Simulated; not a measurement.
# Charge state −1 of Tl_Al in AlN (P6_3mc), part 2 of 2

Wanted: the geometry of Tl_Al at charge −1 in AlN (P6_3mc), and the states that it brings. We take a cell of 72 host atoms with 1 Al taken out and 1 Tl put in.

Plane-wave PAW DFT, r2SCAN; relaxation and single points of a defect supercell at fixed charge in a uniform background.

So far: The structure; Geometry, r2SCAN.

## (2) Geometry, r2SCAN (continued)

Level of this step: plane-wave PAW DFT, r2SCAN; relaxation of all atoms of a defect supercell at fixed charge in a uniform background; PAW set soft_1.

Step by step:

| step | energy less that of the first step (eV) | largest force component (eV/Å) |
| --- | --- | --- |
| 1 | 0.0000 | 12.0421 |
| 2 | -5.5766 | 4.9058 |
| 3 | -7.7868 | 1.6254 |
| 4 | -8.0664 | 0.3336 |
| 5 | -8.0664 | 0.3412 |
| 6 | -8.0664 | 0.3332 |
| 7 | -8.0664 | 0.3411 |
| 8 | -8.0867 | 0.3288 |
| 9 | -8.0931 | 0.0475 |
| 10 | -8.0931 | 0.0468 |
| 11 | -8.0897 | 0.0912 |
| 12 | -8.0934 | 0.0062 |

Relaxation steps 5, 11 were tried and not accepted.

The atoms that moved most (Å, from the sites as typed, ahead of the random displacement, the mean shift of all atoms taken out):

| atom | dx | dy | dz | length |
| --- | --- | --- | --- | --- |
| N40 | 0.003 | -0.002 | 0.597 | 0.597 |
| N43 | 0.004 | 0.284 | -0.161 | 0.326 |
| N11 | -0.243 | -0.145 | -0.160 | 0.326 |
| N35 | 0.221 | -0.128 | -0.153 | 0.298 |
| Al38 | 0.000 | 0.000 | -0.132 | 0.132 |
| N15 | -0.070 | -0.038 | 0.082 | 0.114 |
| N47 | -0.002 | 0.080 | 0.082 | 0.114 |
| N39 | 0.065 | -0.038 | 0.081 | 0.111 |

The largest force component ends at 0.0062 eV/Å, within the tolerance of 0.02 eV/Å. The energy fell by 8.09 eV, counted from the randomly displaced start.

Neighbours of Tl34 at the end:

| atom | distance (Å) |
| --- | --- |
| N35 | 2.232 |
| N11 | 2.238 |
| N43 | 2.238 |
| N40 | 2.393 |
| Al45 | 3.079 |
| Al13 | 3.080 |
| Al37 | 3.095 |
| Al42 | 3.110 |
| Al10 | 3.110 |
| Al66 | 3.126 |
| Al2 | 3.127 |
| Al58 | 3.135 |
| Al26 | 3.136 |

## (3) Single point

The relaxed structure is kept and the sampling changed to a 2×2×2 shifted mesh. This run also reports how far each state near the gap is spread, and the spin density at the nuclei.

The sampling is now a 2×2×2 shifted mesh.

qm1_M1.point/input.yaml reads:

```yaml
crystal:
  checkpoint: "../qm1_M1.relax.run"
  host: checkpoint
total_charge: -1
basis:
  ecutwfc: 500
  xc_grid: 2
hamiltonian:
  xc: r2scan
  pseudopotentials: { kind: paw, paw: { folder: soft_1 } }
kpoints:
  mp_grid: { grid: [2, 2, 2], shift: [0.5, 0.5, 0.5] }
magnetization:
  spin_polarized: true
  initial_magnetization: 1
  spin_locking: { lock_magnetization: hard }
scf:
  occupations: { method: fermi_dirac, width: 0.01 }
  max_iter: 60
output:
  forces: true
  eigenvalues: true
  charged_corrections:
    epsilon: [4.49, 4.49, 4.72]
    static_epsilon: [8.15, 8.15, 9.65]
    defect_position: [0.444444, 0.555556, 0.499602]
  eigenstates: { localisation: true }
  populations: true
  efg: {}
  band_densities: [{ bands: [v1, v1] }, { bands: [c1, c1] }]
  write_density: true
  write_potential: true
  volumetric_format: npy
checkpoint:
  read: "../qm1_M1.relax.run"
  write: "../qm1_M1.point.run"
  compress: false
  write_wavefunctions: false
  write_every: 100000
```

On the command line:

```bash
> dft run input.yaml --threads 4 --pin off --max-ram 15073MiB --backend cpu --events-out ev --progress --plain --runs-dir out
```

Numbers of over 12 decimals in the logs are rounded to 6 here.

The program printed:

```text
[...]
crystal.checkpoint: the structure is that of <dir>, a `relax` run, at its step 12: its result, under r2scan at a charge of -1 e; 72 atoms read, 0 with a starting moment; crystal.structure_sha256 for this input is
Tl: output.efg is read without spin–orbit coupling, which moves field gradients at and beside such atoms by some per cent and up to a factor of two; PAW files take it under magnetization.noncollinear and magnetization.spin_orbit
[...]
Crystal: 72 atoms, lattice volume = 748.907 Å³
Basis set: ecut = 500 eV, 18913 PW (Γ), exchange–correlation on 144×144×150 points (8 copies of the dense FFT grid, shifted against one another)
Bands: 222, of which v1, the nominal top of the filled ones, is band 150 counted from 1 (149 counted from 0)
Symmetry: 1 space group operations
[...]
k-points: 4 of 8 (time reversal used)
[...]
Stability of the state it starts from, as read at its close in the collinear treatment: not read, because the mixer in use, unlike msr1, does not test its closes by its own steps (another_mixer); its run was given moments
Starting moments: Σ|m| = 1 μB on 72 of 72 sites; this step starts from the density that it was given
[...]
SCF iter   9: F=-44328.125799 eV  HF=-44328.125799 eV  |F-HF|=1.12e-9  |Δ(HF+E_count)|=   1.99e-8  Δρ=7.51e-7 (↑7.51e-7 ↓7.41e-7)  dr2=1.27e-8  dr2_τ=1.02e-10  dr2_m=1.05e-10  M=1.000 μB ∫|m|=1.194 μB  ethr=2.53e-11  ⟨swp⟩=6.5  Hψ=7500  notcnv=0
SCF 1 converged in 9 iterations: F = -44328.125799 eV  dr2 = 1.27e-8
[...]
this state was not tested for a lower state beside it, because the mixer in use, unlike msr1, does not test its closes by its own steps (another_mixer; see scf.mixing.algorithm and scf.lower_state_search)
SCF converged after 9 iterations
Magnetization: 1.0000 μB (150.0000 up, 149.0000 down)
Absolute magnetization: 1.1825 μB (∫|ρ↑−ρ↓|, with the PAW one-centre terms)
[...]
Per-site moments (μB) at R_I (Å): [(0.000160868, 0.773086), (-0.000403323, 0.754840), (6.238645764223976e-5, 0.777766), [... 69 left out ...]
Free energy (F): -44328.125799 eV
[...]
Internal energy: -44328.125799 eV  (E = F + TS)
E sigma→0 (E₀):  -44328.125799 eV
Fermi energy:    10.959326 (↑ 11.708931, ↓ 9.443624) eV
[...]
--- Forces (eV/Å), atoms counted from 1 ---
  atom   1  Al     0.01928896    -0.02185797    -0.02674946
  atom   2  Al    -0.04397175     0.00822652    -0.02586769
  [... 7 atoms left out ...]
  atom  10  Al    -0.02003220     0.01024124    -0.02638974
  atom  11  N      0.02667579     0.06181702    -0.01668812
  [... 14 atoms left out ...]
  atom  26  Al    -0.02185632     0.01207329    -0.02360122
  [... 7 atoms left out ...]
  atom  34  Tl     0.01084488    -0.00685230     0.00970289
  atom  35  N      0.05871226    -0.03785118     0.02458269
  [... 4 atoms left out ...]
  atom  40  N     -0.03698170     0.02569643     0.04884796
  [... 1 atom left out ...]
  atom  42  Al    -0.01811211     0.00704610    -0.02523773
  atom  43  N     -0.04496462    -0.05308161    -0.01284158
  [... 14 atoms left out ...]
  atom  58  Al    -0.01614616     0.01336438    -0.02221554
  [... 14 atoms left out ...]
  max |Σ_I F_I| component: 2.04e-2 eV/Å
--- PAW observables at the nuclei: V_zz in 10²¹ V/m², potentials from the cell's mean, atoms counted from 1 ---
  [... 2 lines on atoms farther from the defect left out ...]
  atom   2  Al V_zz =    +1.305407   η = 0.9875   by run symmetry: allowed
            electrostatic potential = -1231.591067 V   contact ρ = 10108.383705 e/Å³   contact ρ_s (e/Å³): all electrons -0.025175, valence -0.024167
  [... 14 lines on atoms farther from the defect left out ...]
  atom  10  Al V_zz =    -1.295711   η = 0.9985   by run symmetry: allowed
[...]
atom  11  N  V_zz =    +1.791463   η = 0.2330   by run symmetry: allowed
[...]
atom  26  Al V_zz =    +1.300651   η = 0.8498   by run symmetry: allowed
[...]
atom  34  Tl V_zz =    +8.638279   η = 0.0506   by run symmetry: allowed
[...]
atom  35  N  V_zz =    +1.795819   η = 0.2175   by run symmetry: allowed
[...]
atom  40  N  V_zz =    +0.876417   η = 0.0543   by run symmetry: allowed
[...]
atom  42  Al V_zz =    +1.297168   η = 0.9957   by run symmetry: allowed
[...]
atom  43  N  V_zz =    +1.792203   η = 0.2326   by run symmetry: allowed
[...]
atom  58  Al V_zz =    +1.302854   η = 0.8544   by run symmetry: allowed
[...]
F Makov-Payne    = n/a  (the rows are of the electrons' constant alone; dft place-levels tells what screens the charge)
[...]
--- Band table (eV; the first three rows and the last of 8) ---
[...]
[... further k-points left out ...]
--- Löwdin populations: 72 sites ---
  site symbol       q [e]    m [muB]
     0     Al      1.8682     0.0007
     1     Al      1.8744     0.0002
  [... 7 atoms left out ...]
     9     Al      1.8753     0.0004
    10      N      6.0297     0.1399
  [... 14 atoms left out ...]
    25     Al      1.8742     0.0003
  [... 7 atoms left out ...]
    33     Tl     12.4870     0.2594
    34      N      6.0295     0.1272
  [... 4 atoms left out ...]
    39      N      6.0449     0.2141
  [... 1 atom left out ...]
    41     Al      1.8753     0.0004
    42      N      6.0297     0.1404
  [... 14 atoms left out ...]
    57     Al      1.8742     0.0004
  [... 14 atoms left out ...]
  spilling = 0.008299 (of n_electrons = 299.000000)
--- Band densities, each state counted as filled ---
  window                                       electrons  max residual (eV)  cut levels
  bands: [v1, v1]                    1.000000 + 1.000000             9.1e-5           0
  bands: [c1, c1]                    1.000000 + 1.000000             1.3e-4           0
```

The job ended after 3.6 min (4 threads of Arm Neoverse V2, shared host; peak memory 4.7 GiB; 13 min of CPU time).

Under r2SCAN at a 2×2×2 shifted mesh the largest force component on this structure is 0.07 eV/Å.

States next to the filling edge at the first k-point, on the run's own zero (eigenstates.tsv). The participation number counts the atoms that a state is spread over, of 72; bands count from 0.

| spin | band | energy (eV) | occupation | participation | largest share on | share |
| --- | --- | --- | --- | --- | --- | --- |
| down | 143 | 6.825 | 1.00 | 36.8 | N44 | 0.05 |
| down | 144 | 6.850 | 1.00 | 40.2 | N15 | 0.04 |
| down | 145 | 6.908 | 1.00 | 22.9 | N36 | 0.13 |
| down | 146 | 7.129 | 1.00 | 12.5 | N11 | 0.19 |
| down | 147 | 7.472 | 1.00 | 9.4 | N35 | 0.22 |
| down | 148 | 7.503 | 1.00 | 9.5 | N40 | 0.28 |
| down | 149 | 11.377 | 0.00 | 7.7 | Tl34 | 0.26 |
| down | 150 | 13.027 | 0.00 | 49.3 | Tl34 | 0.06 |
| down | 151 | 13.168 | 0.00 | 55.5 | Tl34 | 0.05 |
| down | 152 | 13.280 | 0.00 | 63.9 | Tl34 | 0.03 |
| down | 153 | 13.358 | 0.00 | 63.2 | Al1 | 0.03 |
| up | 144 | 6.822 | 1.00 | 38.9 | N35 | 0.05 |
| up | 145 | 6.850 | 1.00 | 22.4 | N36 | 0.13 |
| up | 146 | 6.962 | 1.00 | 27.0 | N11 | 0.12 |
| up | 147 | 7.227 | 1.00 | 13.1 | N35 | 0.16 |
| up | 148 | 7.257 | 1.00 | 14.6 | N40 | 0.18 |
| up | 149 | 10.645 | 1.00 | 7.2 | Tl34 | 0.27 |
| up | 150 | 12.905 | 0.00 | 33.0 | Tl34 | 0.11 |
| up | 151 | 13.071 | 0.00 | 35.7 | Tl34 | 0.10 |
| up | 152 | 13.241 | 0.00 | 63.8 | Tl34 | 0.03 |
| up | 153 | 13.315 | 0.00 | 63.4 | Al1 | 0.03 |
| up | 154 | 13.427 | 0.00 | 64.7 | Al22 | 0.03 |

Under r2SCAN at the first k-point of a 2×2×2 shifted mesh, the highest filled state is spin up, spread over 7 of 72 atoms, and the lowest empty one, 0.73 eV above it, is spin down, spread over 8 of 72 atoms.

Löwdin populations of the atoms near the centre, and their excess over far atoms of the same element, which can also hold differences between inequivalent host sites (the log counts sites from 0):

| atom | distance from the centre (Å) | electrons | excess |
| --- | --- | --- | --- |
| Tl34 | 0.11 | 12.487 | - |
| N35 | 2.17 | 6.030 | -0.050 |
| N11 | 2.21 | 6.030 | -0.050 |
| N43 | 2.21 | 6.030 | -0.050 |
| N40 | 2.50 | 6.045 | -0.034 |
| Al26 | 3.11 | 1.874 | 0.005 |
| Al58 | 3.12 | 1.874 | 0.005 |
| Al2 | 3.12 | 1.874 | 0.006 |

The largest moments in the atoms' spheres: N40 0.17, N43 0.11, N11 0.11, N35 0.10, Tl34 0.09, N39 0.01 μB.

Isotropic hyperfine couplings from the contact spin densities (Fermi contact term with core polarisation, no dipolar part), the largest:

| atom | isotope | distance from the centre (Å) | contact spin density (e/Å³) | A (MHz) |
| --- | --- | --- | --- | --- |
| Tl34 | 205Tl | 0.11 | 168 | 65331.5 |
| N40 | 14N | 2.50 | 1.23 | 59.0 |
| N43 | 14N | 2.21 | 0.812 | 38.9 |
| N11 | 14N | 2.21 | 0.810 | 38.8 |
| N35 | 14N | 2.17 | 0.775 | 37.1 |
| Al45 | 27Al | 3.18 | -0.0625 | -10.8 |
| Al13 | 27Al | 3.17 | -0.0624 | -10.8 |
| Al37 | 27Al | 3.17 | -0.0613 | -10.6 |
| Al38 | 27Al | 4.85 | 0.0322 | 5.6 |
| Al42 | 27Al | 3.13 | -0.0311 | -5.4 |

Spin density in the ac plane at fractional y = 0.556, through the centre, with atoms of Al and N and Tl within 0.45 Å of it.

Ten even steps from '_' (-0.07 e/Å³) to '@' (0.41 e/Å³), each cell a mean:
```
....................................................
....................................................
......................::............................
....................::::::..........................
....................::==--..........................
....................::==--..........................
....................--@@##::........................
....................::----..........................
....................................................
..................::::::::::::......................
................::::..__..::::......................
......................____..........................
....................................................
......................::............................
....................................................
....................................................
....................................................
....................................................
....................................................
....................................................
....................................................
....................................................
....................................................
....................................................
```
Columns run along a (9.3 Å), rows up along c (10.0 Å). Atoms in or near the plane, at fractional coordinates: Al at (0.11, 0.50), N at (0.11, 0.19), Al at (0.11, 0.00), N at (0.11, 0.69), Tl at (0.44, 0.51), N at (0.44, 0.19), Al at (0.44, 0.99), N at (0.44, 0.75), Al at (0.78, 0.50), N at (0.78, 0.19), Al at (0.78, 0.00), N at (0.78, 0.69).

Electrostatic potential energy in the ac plane at fractional y = 0.556, through the centre, with atoms of Al and N and Tl within 0.45 Å of it. With pseudopotentials it is smooth inside the atoms' cores, unlike the true potential.

Values in eV, 13 rows by 16 columns, each cell a mean:
```
  1  -1  -2   3  10   4  -1   3  -2   8   8  -1   0  -3   6   9
  9   6   7   9  10   9   6   4   8  10  10   8   6   8  10  10
  8   9   9   6   2   6  -7 -17   3   3   3   8   9   9   5   2
  3 -23 -20   4   2   6 -13 -25   0   4   4  -4 -26 -10   3   0
  7 -16 -13   8  10  10   7   5   9  10  10   1 -19  -5   9   9
  3  -2  -2   5  10   2 -22 -27 -11   8   9   0  -1  -1   7  10
 -2   7   4   0   9  -4 -31 -32 -21   7   7  -3  10   0   4   9
  6  -1   0   8  11   8  -4  -9   3  10  10   4  -1   1   9  10
  9  10  10  10   9   9  11  11  10   9   9  10  10  10   8   7
  5  -3   0   5  -1   5   3  -2   6   1   1   6  -4   2   2  -2
  2 -30 -25   5   5   7 -19 -32  -3   6   6  -5 -32 -17   7   6
  8  -4  -2   9  10  10   2  -4   7  10  10   5  -6   1  10  10
 -2   4   1   1  10   4  -2   2  -2   9   8  -3   6  -2   4   9
```
Columns run along a (9.3 Å; values clipped at the 3rd and 97th percentile), rows up along c (10.0 Å). Atoms in or near the plane, at fractional coordinates: Al at (0.11, 0.50), N at (0.11, 0.19), Al at (0.11, 0.00), N at (0.11, 0.69), Tl at (0.44, 0.51), N at (0.44, 0.19), Al at (0.44, 0.99), N at (0.44, 0.75), Al at (0.78, 0.50), N at (0.78, 0.19), Al at (0.78, 0.00), N at (0.78, 0.69).

Valence density in the ac plane at fractional y = 0.556, through the centre, with atoms of Al and N and Tl within 0.45 Å of it. It is the smooth field of the valence electrons, not physical close to the nuclei.

Ten steps, logarithmic in the rise over the least value, from '0' (0.1 e/Å³) to '9' (6.4 e/Å³), each cell a mean:
```
32002344431002344431013444
32112344332112344332123444
22111233222222233221112333
11111112224443222111111222
22332211246775321123332111
34665422357887422345654312
46887532357886422367876322
47887531235654312368886322
35776421123443211256764211
23454211245665311134543101
22222111368987521122222111
31001222469998532220002333
32002333368987533331013444
32112333345665333332123444
21112232222332223321112333
11111122111111112211111222
22332211122222111122332211
35665321235554321245654322
46887532357886422357876422
47887532357887422368886422
35776421246775311246775311
24554210124553210134543211
22222211122222211222222211
21001333321001233320002333
```
Columns run along a (9.3 Å), rows up along c (10.0 Å). Atoms in or near the plane, at fractional coordinates: Al at (0.11, 0.50), N at (0.11, 0.19), Al at (0.11, 0.00), N at (0.11, 0.69), Tl at (0.44, 0.51), N at (0.44, 0.19), Al at (0.44, 0.99), N at (0.44, 0.75), Al at (0.78, 0.50), N at (0.78, 0.19), Al at (0.78, 0.00), N at (0.78, 0.69).

From the caveats of place-levels on the r2SCAN run of this state at a 2×2×2 shifted mesh, each cut to its opening words:

- charge −1 (1 μB): its displacements don't fall off away from the defect: farther atoms stand 0.023 Å off the host's places
- charge −1 (1 μB): flagged: stability check not made

## (4) What came out

- charge: −1
- total moment: 1.00 μB, locked in the input
- energy gained in the first finished relaxation of this state as set up: 8.09 eV, from the randomly displaced start
- largest displacement from the ideal sites: 0.60 Å
- neighbours of Tl34: N 2.23, N 2.24, N 2.24, N 2.39, Al 3.08, Al 3.08, Al 3.10, Al 3.11, Al 3.11, Al 3.13, Al 3.13, Al 3.13, Al 3.14 Å
- move of Tl34 off its site: 0.11 Å
- highest filled state at the first k-point: spin up, spread over 7 of 72 atoms
- lowest empty state at the first k-point: 0.73 eV above it, spin down, spread over 8 of 72 atoms
- largest moment in an atom's sphere: 0.17 μB on N40
- largest contact hyperfine coupling: 65332 MHz (205Tl, Tl34)

**Reading.** At charge −1 the cell relaxes by 8.09 eV from its start (a figure that depends in part on that start) in its first finished relaxation; after the last one (r2SCAN) atoms stand up to 0.60 Å from the ideal sites; at the first k-point the highest filled state is spread over 7 of 72 atoms and the lowest empty one lies 0.73 eV above it. place-levels (r2SCAN) holds charge −1 at 1 μB, and puts (0/−1) at 4.21 eV (no change of the lowest state) and (−1/−2) at 4.15 eV (no change of the lowest state) above the valence top, with a gap of 4.88 eV. The energy fell by 8.093 eV from the randomly displaced start; against the sites as typed, N40 ends farthest off, by 0.60 Å, once the mean shift is taken out. Against a neutral run at the same places, place-levels reads the difference in charge as narrow (1.29 Å where it is widest against the cell, wide from 1.72 Å); the carrier so read can be that of either run. Limits: r2SCAN makes the gap too small and tends to spread out bound carriers; spin–orbit coupling, which can matter with heavy atoms, is left out.

[Logs are printed without paths, hosts, clocks, repeated set-up lines and the standing remarks that a program may print on its own settings, such as how far it seeks lower states.]

[Hosts, paths, dates, database ids (printed as entryN), source tags and the programs' standing remarks are cut or masked in the printed files.]

[A defect's name tells the site on which it was built; relaxed atoms can leave that site.]

[For some hosts the program warned that the k-mesh of the response run may be too coarse for force constants and the static dielectric constant; such warnings are not shown here.]
